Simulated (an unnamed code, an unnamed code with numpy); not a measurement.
# GaP: the band gap under zero-point and thermal motion, part 5 of 5

Wanted: the zero-point renormalisation and temperature dependence of the gap of GaP.

unnamed code; DFT LDA, scalar-relativistic, plane waves, PAW.

So far, gap on the ground-state mesh (eV): step 2 (run at the given cell) 1.49; step 3 (curvature at the band edges) 1.49; step 6 (frozen phonon, amplitude 0.21931 amu½ Å) 1.29; step 9 (phonons, k-mesh 8×8×8, q mesh 2×2×2) 1.49; step 17 (another volume, V/V0 0.985) 1.42.

## 19. Phonons, k-mesh 9×9×9, q mesh 3×3×3 (run 2)

Contents of input.yaml:

```yaml
crystal:
  lattice:
    - [0.0, 2.7115550452, 2.7115550452]
    - [2.7115550452, 0.0, 2.7115550452]
    - [2.7115550452, 2.7115550452, 0.0]
  atoms:
    - { symbol: Ga, position: [0.0, 0.0, 0.0] }
    - { symbol: P, position: [0.75, 0.75, 0.75] }
kpoints:
  mp_grid: { grid: [9, 9, 9] }
hamiltonian:
  xc: lda
scf:
  occupations: { method: fixed }
output:
  eigenvalues: true
phonons:
  method: dfpt
  qmesh: [3, 3, 3]
  temperatures: { t_max: 1000, t_step: 50 }
  qpath:
    path:
      - [[0.0, 0.0, 0.0], [-0.5, -0.5, 0.0], [-0.375, -0.375, 0.25]]
      - [[-0.375, 0.0, 0.375], [0.0, 0.0, 0.0], [0.0, 0.0, 0.5], [-0.5, -0.25, 0.25], [-0.5, -0.5, 0.0]]
    npoints: 10
```

On the command line:

```sh
$ dft run input.yaml --threads 4 --pin off --max-ram 16384MiB --backend cpu --events-out ev --progress --plain --runs-dir out
```

Numbers of over 12 decimals in the logs are rounded to 6 here.

Log:

```text
[...]
Crystal: 2 atoms, lattice volume = 39.874 Å³
Basis set: ecut = 420 eV, 749 PW (Γ), exchange–correlation on 54×54×54 points (8 copies of the dense FFT grid, shifted against one another)
Bands: 13, of which v1, the nominal top of the filled ones, is band 9 counted from 1 (8 counted from 0)
Symmetry: 24 space group operations
k-points: 35 of 729 (time reversal used)
[...]
optical modes at Γ + LO–TO along q̂ = [0.0000, 1.0000, 0.0000]:
      ω (cm⁻¹)  modes    IR ((D/Å)²/amu)
        357.02      2             9.2786
        387.91      1             4.6393
  optical modes at Γ + LO–TO along q̂ = [0.0000, 0.0000, 1.0000]:
      ω (cm⁻¹)  modes    IR ((D/Å)²/amu)
        357.02      2             9.2786
        387.91      1             4.6393
--- Phonons (arbitrary-q DFPT): 4 irreducible q on the 3×3×3 mesh ---
[...]
interpolated dispersion: 63 rows × 6 modes
[...]
[key lines of the parts left out:]
SCF converged after 8 iterations
Free energy (F): -4433.763827 eV
Fermi energy:    7.032318 eV
```

Wall time 42 s (4 threads of Arm Neoverse V2, shared host); peak memory 0.85 GiB; 2.6 min of CPU time.

## 20. Another volume, V/V0 1.015

A slightly different volume, for the modes' and the gap's change with it.

The cell differs from the one that the last finished run ended in (a 3.835 → 3.873 Å, b 3.835 → 3.873 Å, c 3.835 → 3.873 Å).

input.yaml, the sections that differ from step 19:

```yaml
crystal:
  lattice:
    - [0.0, 2.7388086809, 2.7388086809]
    - [2.7388086809, 0.0, 2.7388086809]
    - [2.7388086809, 2.7388086809, 0.0]
  atoms:
    - { symbol: Ga, position: [0.0, 0.0, 0.0] }
    - { symbol: P, position: [0.75, 0.75, 0.75] }
output:
  forces: true
  stress: true
  eigenvalues: true
# kpoints, hamiltonian, scf: as in step 19
# phonons: removed
```

Log:

```text
[...]
Crystal: 2 atoms, lattice volume = 41.088 Å³
Basis set: ecut = 420 eV, 821 PW (Γ)
Bands: 13, of which v1, the nominal top of the filled ones, is band 9 counted from 1 (8 counted from 0)
Symmetry: 24 space group operations
[...]
k-points: 35 of 729 (time reversal used)
[...]
--- Band table (eV; the first three rows and the last of 35) ---
  k-point 0: bands = [... 5 lower, -5.7546, 6.6535, 6.6535, 6.6535, 8.1404, 10.4437, 10.4437, 10.4437]
  k-point 1: bands = [... 5 lower, -5.5975, 5.2245, 6.4679, 6.4679, 8.8217, 10.7260, 10.7260, 10.8209]
  k-point 2: bands = [... 5 lower, -5.1453, 3.2279, 6.0900, 6.0900, 8.6819, 11.2140, 11.2140, 12.3173]
  k-point 34: bands = [... 5 lower, -2.8468, 0.1610, 2.9675, 3.6018, 10.8832, 11.2387, 12.1178, 13.7988]
[key lines of the parts left out:]
SCF converged after 6 iterations
Free energy (F): -4433.743111 eV
Fermi energy:    6.653515 eV
P = ⅓ Tr σ = -3.8615 GPa (-38.615 kbar)
```

It took 0.6 s on 4 threads; peak memory 0.3 GiB.

This step gave:

```
free energy                         : -4433.7431 eV
pressure                            : -3.862 GPa
energy per atom                     : -2216.8716 eV
volume per atom                     : 20.54 Å³/atom
gap on the ground-state mesh        : 1.470 eV
direct gap on the ground-state mesh : 1.487 eV
```

Between step 17 and this run (V/V0 1.015) the value for the gap on the ground-state mesh moves from 1.42 eV to 1.47 eV.

## 21. Band edges at this volume, V/V0 1.015

input.yaml, the sections that differ from step 20:

```yaml
scf:
  occupations: { method: gaussian, width: 0.01 }
  n_extra_bands: 8
output:
  eigenvalues: true
  eigenstates: { kpoints: [[0.0, 0.0, 0.0], [0.0, 0.426608487, 0.426608487]] }
checkpoint:
  read: start.run
  write: ck
  compress: false
  write_wavefunctions: false
  write_every: 100000
# crystal, kpoints, hamiltonian: as in step 20
```

Log:

```text
[...]
Crystal: 2 atoms, lattice volume = 41.088 Å³
Basis set: ecut = 420 eV, 821 PW (Γ)
Bands: 17, of which v1, the nominal top of the filled ones, is band 9 counted from 1 (8 counted from 0)
Symmetry: 24 space group operations
[...]
k-points: 35 of 729 (time reversal used)
[...]
--- Band table (eV; the first three rows and the last of 35) ---
  k-point 0: bands = [... 5 lower, -5.7546, 6.6536, 6.6536, 6.6536, 8.1404, 10.4437, 10.4437, 10.4437, ... 4 higher]
  k-point 1: bands = [... 5 lower, -5.5975, 5.2245, 6.4679, 6.4679, 8.8217, 10.7260, 10.7260, 10.8209, ... 4 higher]
  k-point 2: bands = [... 5 lower, -5.1453, 3.2279, 6.0900, 6.0900, 8.6819, 11.2140, 11.2140, 12.3173, ... 4 higher]
  k-point 34: bands = [... 5 lower, -2.8468, 0.1610, 2.9675, 3.6018, 10.8832, 11.2388, 12.1178, 13.7988, ... 4 higher]
[key lines of the parts left out:]
SCF converged after 3 iterations
Free energy (F): -4433.743111 eV
Fermi energy:    7.388426 eV
```

Run time: 0.77 s. Hardware: 4 threads; peak memory 0.31 GiB; 2.4 s of CPU time.

## 22. Phonons, k-mesh 9×9×9, q mesh 3×3×3 (run 3)

input.yaml, the sections that differ from step 21:

```yaml
scf:
  occupations: { method: fixed }
output:
  eigenvalues: true
phonons:
  method: dfpt
  qmesh: [3, 3, 3]
  temperatures: { t_max: 1000, t_step: 50 }
  qpath:
    path:
      - [[0.0, 0.0, 0.0], [-0.5, -0.5, 0.0], [-0.375, -0.375, 0.25]]
      - [[-0.375, 0.0, 0.375], [0.0, 0.0, 0.0], [0.0, 0.0, 0.5], [-0.5, -0.25, 0.25], [-0.5, -0.5, 0.0]]
    npoints: 10
# crystal, kpoints, hamiltonian: as in step 21
# checkpoint: removed
```

Log:

```text
[...]
Crystal: 2 atoms, lattice volume = 41.088 Å³
Basis set: ecut = 420 eV, 821 PW (Γ), exchange–correlation on 54×54×54 points (8 copies of the dense FFT grid, shifted against one another)
Bands: 13, of which v1, the nominal top of the filled ones, is band 9 counted from 1 (8 counted from 0)
Symmetry: 24 space group operations
k-points: 35 of 729 (time reversal used)
[...]
optical modes at Γ + LO–TO along q̂ = [0.0000, 1.0000, 0.0000]:
      ω (cm⁻¹)  modes    IR ((D/Å)²/amu)
        344.07      2             9.7236
        375.75      1             4.8618
  optical modes at Γ + LO–TO along q̂ = [0.0000, 0.0000, 1.0000]:
      ω (cm⁻¹)  modes    IR ((D/Å)²/amu)
        344.07      2             9.7236
        375.75      1             4.8618
--- Phonons (arbitrary-q DFPT): 4 irreducible q on the 3×3×3 mesh ---
[...]
interpolated dispersion: 63 rows × 6 modes
[...]
[key lines of the parts left out:]
SCF converged after 8 iterations
Free energy (F): -4433.743112 eV
Fermi energy:    6.653551 eV
```

Elapsed: 44 s, on 4 threads; peak memory 0.92 GiB.

LO-TO term included. Phonon branches along the path, in cm⁻¹:

```
    point  branch 1  branch 2  branch 3  branch 4  branch 5  branch 6
        Γ         0         0         0       344       344       376
  halfway        90        90       158       338       338       366
        X       101       101       236       336       336       350
  halfway       102       111       230       328       336       358
        U       105       132       216       318       335       366
jump to K       105       132       216       318       335       366
  halfway        77       106       163       339       341       360
        Γ         0         0         0       344       344       376
  halfway        66        66       155       341       341       365
        L        83        83       221       339       339       349
  halfway       101       126       208       321       337       364
        W       117       132       211       314       339       366
  halfway       109       115       225       323       337       361
        X       101       101       236       336       336       350
```

The phonon branches as a text plot (rows in cm⁻¹):

```
    368 |********       **********************       *********
    352 |        *******                      *******         ***
    337 |********************************************************
    321 |              ********                      **********
    305 |
    290 |
    274 |
    258 |
    243 |            **                                         *
    227 |         ***  **                        **          ***
    211 |        *       ***                   **  **********
    196 |                   ***               *
    180 |       *              *             *
    164 |      *                *
    149 |                                   *
    133 |    **          ******  *         *          ******
    117 |              **      *  **                 *  *******
    102 |   *   *************** *         *        *****      ***
     86 |    ***               * *             ******
     70 |  **                   *****    *  ***
     55 |                         ***      *
     39 | **                        **  * *
     23 | *                          *  **
      8 |*                            **
         Γ           X  U|K            Γ         L        W     X
```

On this path the spectrum ends at 376 cm⁻¹ (at Γ). No branch goes imaginary on this path.

## 23. Thermal expansion and the gap

Mode Grüneisen parameters and the bulk modulus give the expansion, and the volume potential turns it into a shift of the gap.

This step: DFT LDA, scalar-relativistic, plane waves, PAW (unnamed code with numpy post-processing).

Numbers from this step:

```
bulk modulus                            : 77.6 GPa
mean Grüneisen                          : 0.804
volume deformation potential of the gap : 1.645 eV
```

Modes matched by rank; isotropic. Lattice part, by row:

```
T (K)  dV/V from the static cell (%)  volume expansion (1e-6/K)  gap shift (meV)
    0                          0.506                          -              8.3
  100                          0.514                       4.35              8.5
  200                          0.609                       13.5               10
  300                          0.765                       17.2             12.6
  400                          0.947                       18.8             15.6
  600                          1.338                       20.1               22
  800                          1.745                       20.6             28.7
```

## 24. Results

| Item | Value |
| --- | --- |
| zero-point shift from zone-centre modes alone | -28 meV |
| gap shift at 0 K, 2×2×2 cells (16 atoms) | -43 meV ± 2 |
| gap shift at 0 K, 3×3×3 cells (54 atoms) | -44 meV ± 1 |
| gap shift at 300 K, 3×3×3 cells (54 atoms) | -84 meV ± 1 |
| gap shift at 600 K, 3×3×3 cells (54 atoms) | -155 meV ± 2 |
| shift by zero-point expansion | 8 meV |
| further shift by expansion from 0 to 300 K | 4 meV |

What this shows: Zero-point motion shifts the gap of GaP by about -44 meV in a supercell of 54 atoms. From 0 to 600 K the vibrations narrow the gap by 112 meV at fixed cell. The zero-point shift moves from -43 to -44 meV between the smallest and the largest supercell, so size matters no more than the noise here. The crystal is polar: long-wave LO modes that the supercell lacks would add about -14 meV at 0 K by a Fröhlich model. The method is adiabatic and samples the harmonic distribution with a few configurations. The expansion comes from force constants on a 3×3×3 mesh. Among zone-centre modes the one at 350 cm⁻¹ moves the gap most. Zone-centre modes alone weigh one wavevector as if it stood for the whole zone. Spin–orbit coupling is left out, which can shift and split bands of the heavier elements. The cell is held at the given size, where this functional leaves a pressure of -2.7 GPa; gaps, masses and elastic constants belong to that cell.

Calculation against experiment:

| quantity | measured | LDA, the unnamed code with numpy | LDA |
| --- | --- | --- | --- |
| bulk modulus (GPa) | 87.5 | 78 (-11.3 %) | - |
| Raman mode, TO at Gamma (cm⁻¹) | 367.3 | - | 350 (-4.6 %) |
| infrared mode, TO at Gamma (cm⁻¹) | 366.3 | - | 350 (-4.3 %) |

Measured values from arxiv:1709.06667 (2017) and arxiv:2105.06662 (2021).

How well it matches: The bulk modulus is off by -11.3 %: fair agreement. The Raman mode is off by -4.6 %: fair agreement. The infrared mode is off by -4.3 %: fair agreement. The grades are ours: good and fair within 5 and 12 % for the bulk modulus, 3 and 7 % for the Raman mode and 3 and 7 % for the infrared mode. Zero-point motion and thermal motion (measured at up to 300 K) are not in the computed bulk modulus, Raman mode and infrared mode. No cell relaxation is part of this session.

[Launcher and loader lines and one remark on files are left out of these logs.]

[Logs are printed without paths, hosts, clocks, repeated set-up lines and the standing remarks that a program may print on its own settings, such as how far it seeks lower states.]

[Hosts, paths, dates, database ids (printed as entryN), source tags and the programs' standing remarks are cut or masked in the printed files.]
